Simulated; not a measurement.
# Charge state +2 of Rh_Be in Be3N2 (P6_3/mmc), part 2 of 2

How does the lattice of Be3N2 (P6_3/mmc) respond to Rh_Be at charge +2, and which states lie at the filling edge? The model is a cell of 120 host atoms with 1 Be taken out and 1 Rh put in.

Plane-wave PAW DFT, PBEsol; relaxation and single points of a defect supercell at fixed charge in a uniform background.

So far: Set-up; Geometry, PBEsol.

## Step 2: Geometry, PBEsol (continued)

Level of this step: plane-wave PAW DFT, PBEsol; relaxation of all atoms of a defect supercell at fixed charge in a uniform background.

Relaxation path:

```
step  energy less that of the first step (eV)  largest force component (eV/Å)
   1                                   0.0000                         14.2761
   2                                  -6.9734                          4.6200
   3                                  -8.7458                          0.1857
   4                                  -8.7749                          0.1722
   5                                  -8.7872                          0.0523
   6                                  -8.7934                          0.1245
   7                                  -8.8227                          0.0796
   8                                  -8.8300                          0.0493
   9                                  -8.8307                          0.0083
  10                                  -8.8307                          0.0083
```

The atoms that moved most (Å, from the sites as typed, ahead of the random displacement, the mean shift of all atoms taken out):

```
 atom      dx      dy      dz  length
  N30   0.000  -0.283  -0.010   0.283
 N119   0.244   0.140  -0.008   0.281
 N118  -0.244   0.140  -0.008   0.281
Rh106   0.000  -0.005   0.272   0.272
 Be98   0.182   0.107   0.056   0.219
  Be9   0.000  -0.208   0.065   0.218
 Be97  -0.181   0.106   0.056   0.218
 Be17  -0.072  -0.085  -0.164   0.198
```

The largest force component ends at 0.0083 eV/Å, within the tolerance of 0.02 eV/Å. The energy fell by 8.83 eV, counted from the randomly displaced start.

Neighbours of Rh106 at the end:

```
atom  distance (Å)
 N30         1.937
N119         1.942
N118         1.942
N109         2.179
 Be9         2.350
Be97         2.353
Be98         2.354
 Be6         2.593
Be95         2.596
Be94         2.597
```

## Step 3: Single point on the relaxed structure

The relaxed structure is kept and the sampling changed to a 2×2×2 shifted mesh. This run also reports how far each state near the gap is spread, and the spin density at the nuclei.

The sampling is now a 2×2×2 shifted mesh.

qp2_M5.point/input.yaml

```yaml
crystal:
  checkpoint: "../qp2_M5.relax.run"
  host: checkpoint
total_charge: 2
basis:
  ecutwfc: 420
  xc_grid: 2
hamiltonian:
  xc: pbesol
kpoints:
  mp_grid: { grid: [2, 2, 2], shift: [0.5, 0.5, 0.5] }
magnetization:
  spin_polarized: true
  initial_magnetization: 5
  spin_locking: { lock_magnetization: hard }
scf:
  occupations: { method: fermi_dirac, width: 0.01 }
  max_iter: 80
output:
  forces: true
  eigenvalues: true
  charged_corrections:
    epsilon: [4.54, 4.54, 5.47]
    static_epsilon: [11.71, 11.71, 32.82]
    defect_position: [0.5, 0.5, 0.75]
  eigenstates: { localisation: true }
  populations: true
  efg: {}
checkpoint:
  read: "../qp2_M5.relax.run"
  write: "../qp2_M5.point.run"
  compress: false
  write_wavefunctions: false
  write_every: 100000
```

The run is started by

```console
$ dft run input.yaml --threads 8 --pin off --max-ram 22609MiB --backend cpu --events-out ev --progress --plain --runs-dir out
```

Numbers of over 12 decimals in the logs are rounded to 6 here.

The program printed:

```text
[...]
crystal.checkpoint: the structure is that of <dir>, a `relax` run, at its step 10: its result, under pbesol at a charge of 2 e; 120 atoms read, 1 with a starting moment; crystal.structure_sha256 for this input is
Rh: output.efg is read without spin–orbit coupling, which moves field gradients at and beside such atoms by some per cent and up to a factor of two; PAW files take it under magnetization.noncollinear and magnetization.spin_orbit
[...]
Crystal: 120 atoms, lattice volume = 812.349 Å³
Basis set: ecut = 420 eV, 15933 PW (Γ), exchange–correlation on 144×144×144 points (8 copies of the dense FFT grid, shifted against one another)
Bands: 321, of which v1, the nominal top of the filled ones, is band 199 counted from 1 (198 counted from 0)
Symmetry: 1 space group operations
[...]
k-points: 4 of 8 (time reversal used)
[...]
Starting moments: Σ|m| = 5 μB on 1 of 120 sites; this step starts from the density that it was given
[...]
SCF iter   7: F=-31063.979398 eV  HF=-31063.979398 eV  |F-HF|=1.04e-8  |Δ(HF+E_count)|=   7.68e-9  Δρ=1.77e-6 (↑1.39e-6 ↓1.77e-6)  dr2=4.26e-8  dr2_m=6.31e-9  M=5.000 μB ∫|m|=5.052 μB  ethr=2.52e-11  ⟨swp⟩=15.0  Hψ=14525  notcnv=0
SCF 1 converged in 7 iterations: F = -31063.979398 eV  dr2 = 4.26e-8
[...]
SCF converged after 7 iterations
Stability checked in part: among states of this total moment the steps that led to this state did not find it unstable. No probe was made; neither looks for a lower state of another moment (fixed_total_moment; see scf.lower_state_search)
Magnetization: 5.0000 μB (201.0000 up, 196.0000 down)
Absolute magnetization: 5.0538 μB (∫|ρ↑−ρ↓|, with the PAW one-centre terms)
[...]
Per-site moments (μB) at R_I (Å): [(0.000437196, 0.685106), (5.525838834058685e-5, 0.678732), (0.000437051, 0.685109), [... 117 left out ...]
Free energy (F): -31063.979398 eV
[...]
Internal energy: -31063.979378 eV  (E = F + TS)
E sigma→0 (E₀):  -31063.979388 eV
Entropy (-TS):   -0.000021 eV (-0.000 meV/atom)
Fermi energy:    8.727092 (↑ 10.698948, ↓ 8.195753) eV
[...]
--- Forces (eV/Å), atoms counted from 1 ---
  atom   1  Be    -0.00281997    -0.00297384    -0.00984980
  atom   2  Be    -0.00047217     0.00193465    -0.00524970
  [... 3 atoms left out ...]
  atom   6  Be    -0.00082311    -0.01065401     0.00523892
  [... 23 atoms left out ...]
  atom  30  N      0.00004204    -0.00282490     0.02748420
  [... 63 atoms left out ...]
  atom  94  Be     0.00717394     0.01077519    -0.01506620
  atom  95  Be    -0.00697198     0.01175897    -0.01849883
  [... 2 atoms left out ...]
  atom  98  Be     0.00520099    -0.01915996     0.02739384
  [... 7 atoms left out ...]
  atom 106  Rh    -0.00411294     0.06922467    -0.03850767
  [... 2 atoms left out ...]
  atom 109  N     -0.00025555     0.02172120    -0.01980063
  [... 2 atoms left out ...]
  atom 112  N      0.00055903     0.00756340     0.00931505
  [... 5 atoms left out ...]
  atom 118  N      0.02669963    -0.03953263     0.00088553
  atom 119  N     -0.02091468    -0.03673546     0.00192586
  [... 1 atom left out ...]
  max |Σ_I F_I| component: 2.88e-5 eV/Å
--- PAW observables at the nuclei: V_zz in 10²¹ V/m², potentials from the cell's mean, atoms counted from 1 ---
  [... 10 lines on atoms farther from the defect left out ...]
  atom   6  Be V_zz =    +0.100459   η = 0.1934   by run symmetry: allowed
            electrostatic potential = -243.887106 V   contact ρ = 235.642184 e/Å³   contact ρ_s (e/Å³): all electrons +0.023147, valence +0.025340
  [... 46 lines on atoms farther from the defect left out ...]
  atom  30  N  V_zz =    -3.276566   η = 0.3739   by run symmetry: allowed
[...]
atom  94  Be V_zz =    +0.105993   η = 0.1058   by run symmetry: allowed
[...]
atom  95  Be V_zz =    +0.105760   η = 0.1000   by run symmetry: allowed
[...]
atom  98  Be V_zz =    +0.467959   η = 0.3517   by run symmetry: allowed
[...]
atom 106  Rh V_zz =   +16.683200   η = 0.0559   by run symmetry: allowed
[...]
atom 109  N  V_zz =    +1.030482   η = 0.0196   by run symmetry: allowed
[...]
atom 112  N  V_zz =    +0.108309   η = 0.1367   by run symmetry: allowed
[...]
atom 118  N  V_zz =    -3.278335   η = 0.3368   by run symmetry: allowed
[...]
atom 119  N  V_zz =    -3.276937   η = 0.3378   by run symmetry: allowed
[...]
F Makov-Payne    = n/a  (the rows are of the electrons' constant alone; dft place-levels tells what screens the charge)
[...]
--- Band table (eV; the first three rows and the last of 8) ---
[...]
[... further k-points left out ...]
--- Löwdin populations: 120 sites ---
  site symbol       q [e]    m [muB]
     0     Be      0.5167    -0.0001
     1     Be      0.5190    -0.0002
  [... 3 atoms left out ...]
     5     Be      0.5131     0.0009
  [... 23 atoms left out ...]
    29      N      6.4988     0.5210
  [... 63 atoms left out ...]
    93     Be      0.5130     0.0009
    94     Be      0.5130     0.0009
  [... 2 atoms left out ...]
    97     Be      0.5113     0.0012
  [... 7 atoms left out ...]
   105     Rh     16.1730     2.1111
  [... 2 atoms left out ...]
   108      N      6.5507     0.3789
  [... 2 atoms left out ...]
   111      N      6.7087     0.1286
  [... 5 atoms left out ...]
   117      N      6.5081     0.5104
   118      N      6.5078     0.5106
  [... 1 atom left out ...]
  spilling = 0.046387 (of n_electrons = 397.000000)
```

It took 2.4 min on 8 threads of Arm Neoverse V2, shared host; peak memory 8.9 GiB.

In the SCF lines HF is the Harris–Foulkes energy and dr2 the Hartree energy of the density residual, in eV; the loop may stop once dr2 is under the threshold and the program's other checks hold. Hψ counts applications of the Hamiltonian.

Under PBEsol at a 2×2×2 shifted mesh the largest force component on this structure is 0.07 eV/Å.

States next to the filling edge at the first k-point, on the run's own zero (eigenstates.tsv). The participation number counts the atoms that a state is spread over, of 120; bands count from 0.

```
spin  band  energy (eV)  occupation  participation  largest share on  share
down   190        7.505        1.00           58.2              N120   0.05
down   191        7.619        1.00           51.9               N28   0.05
down   192        7.703        1.00           45.0               N55   0.06
down   193        7.719        1.00           48.5              N115   0.05
down   194        7.747        1.00           60.6              N120   0.04
down   195        7.976        1.00           45.0             Rh106   0.05
down   196        8.311        0.00            6.7             Rh106   0.36
down   197        8.322        0.00            5.8             Rh106   0.38
down   198        9.979        0.00            4.5             Rh106   0.44
down   199       10.162        0.00            4.5             Rh106   0.43
down   200       10.173        0.00            4.6             Rh106   0.42
  up   195        7.736        1.00           55.3               N56   0.04
  up   196        7.789        1.00           55.9             Rh106   0.05
  up   197        7.993        1.00           46.4               N26   0.04
  up   198        8.986        1.00            5.7             Rh106   0.36
  up   199        9.157        1.00            5.5             Rh106   0.36
  up   200        9.171        1.00            5.7             Rh106   0.35
  up   201       12.614        0.00          108.4              N109   0.02
  up   202       12.710        0.00           86.1             Be107   0.02
  up   203       12.773        0.00           95.0              Be13   0.02
  up   204       13.279        0.00           90.7              N109   0.03
  up   205       13.300        0.00           79.3              Be48   0.03
```

Under PBEsol at the first k-point of a 2×2×2 shifted mesh, the highest filled state is spin up, spread over 6 of 120 atoms, and the lowest empty one, 0.86 eV below it, is spin down, spread over 7 of 120 atoms.

Valence electrons by atom (Löwdin), nearest atoms first, with the excess over far atoms of the same element, which can also hold differences between inequivalent host sites (the log counts sites from 0):

```
 atom  distance from the centre (Å)  electrons  excess
Rh106                          0.28     16.173       -
 N119                          1.92      6.508  -0.314
 N118                          1.92      6.508  -0.314
  N30                          1.92      6.499  -0.323
 Be95                          2.39      0.513  -0.003
  Be6                          2.39      0.513  -0.003
 Be94                          2.39      0.513  -0.003
 N112                          2.43      6.709  -0.114
```

The largest moments in the atoms' spheres: Rh106 1.67, N30 0.28, N119 0.28, N118 0.28, N109 0.26, N112 0.10 μB.

Contact couplings A = (2/3) μ0 ge μB gN μN ρs / (2S h), for each element's most abundant magnetic isotope:

```
 atom  isotope  distance from the centre (Å)  contact spin density (e/Å³)  A (MHz)
 N109      14N                          2.46                        0.747      7.2
 N112      14N                          2.43                        0.699      6.7
 N118      14N                          1.92                        0.194      1.9
 N119      14N                          1.92                        0.194      1.9
  N30      14N                          1.92                        0.191      1.8
Rh106    103Rh                          0.28                       -0.313      1.3
 Be47      9Be                          5.67                       0.0477     -0.9
 Be78      9Be                          5.67                       0.0477     -0.9
Be107      9Be                          2.95                       0.0461     -0.9
Be108      9Be                          2.95                       0.0461     -0.9
```

From the caveats of place-levels on the PBEsol run of this state at a 2×2×2 shifted mesh, each cut to its opening words:

- charge +2 (5 μB): it parts from the run that its charge is read beside by 2 carriers, of which the mean alone is read, by its potential at epsilon [4.54, 4.54, 5.47], taken for [...]
- charge +2 (5 μB): its displacements don't fall off away from the defect: farther atoms stand 0.068 Å off the host's places
- charge +2 (5 μB): its moments are held at its close (magnetization.spin_locking), by a field of 0.444 eV a Bohr magneton, and its energy and levels are of the state that this [...]

## Step 4: Results

```
charge                                                                 : +2
total moment                                                           : 5.00 μB, locked in the input
energy over the lowest state of this charge, uncorrected               : 2.82 eV
energy gained in the first finished relaxation of this state as set up : 8.83 eV, from the randomly displaced start
largest displacement from the ideal sites                              : 0.28 Å
neighbours of Rh106                                                    : N 1.94, N 1.94, N 1.94, N 2.18, Be 2.35, Be 2.35, Be 2.35 Å
correction by place-levels, image charge and alignment (PBEsol)        : 1.21 eV
move of Rh106 off its site                                             : 0.27 Å
highest filled state at the first k-point                              : spin up, spread over 6 of 120 atoms
lowest empty state at the first k-point                                : 0.86 eV below it, spin down, spread over 7 of 120 atoms
largest moment in an atom's sphere                                     : 1.67 μB on Rh106
largest contact hyperfine coupling                                     : 7.2 MHz (14N, N109)
```

What this shows: At charge +2 the cell relaxes by 8.83 eV from its start (a figure that depends in part on that start) in its first finished relaxation; after the last one (PBEsol) atoms stand up to 0.28 Å from the ideal sites; at the first k-point the highest filled state is spread over 6 of 120 atoms and the lowest empty one lies 0.86 eV below it. place-levels (PBEsol) holds charge +2 at 1 μB (lowest), 3 μB (1.26 eV over the lowest) and 5 μB (2.70 eV over the lowest), and puts (+2/+1) at 0.95 eV above the valence top, with a gap of 3.25 eV. Another run of this charge, with another spin or start, lies 2.82 eV lower under PBEsol at a 2×2×2 shifted mesh, so this is not the ground state. The energy fell by 8.831 eV from the randomly displaced start; against the sites as typed, N30 ends farthest off, by 0.28 Å, once the mean shift is taken out. Limits: PBEsol makes the gap too small and tends to spread out bound carriers; spin–orbit coupling, which can matter with heavy atoms, is left out.

[Logs are printed without paths, hosts, clocks, repeated set-up lines and the standing remarks that a program may print on its own settings, such as how far it seeks lower states.]

[Hosts, paths, dates, database ids (printed as entryN), source tags and the programs' standing remarks are cut or masked in the printed files.]

[A defect's name tells the site on which it was built; relaxed atoms can leave that site.]

[For some hosts the program warned that the k-mesh of the response run may be too coarse for force constants and the static dielectric constant; such warnings are not shown here.]
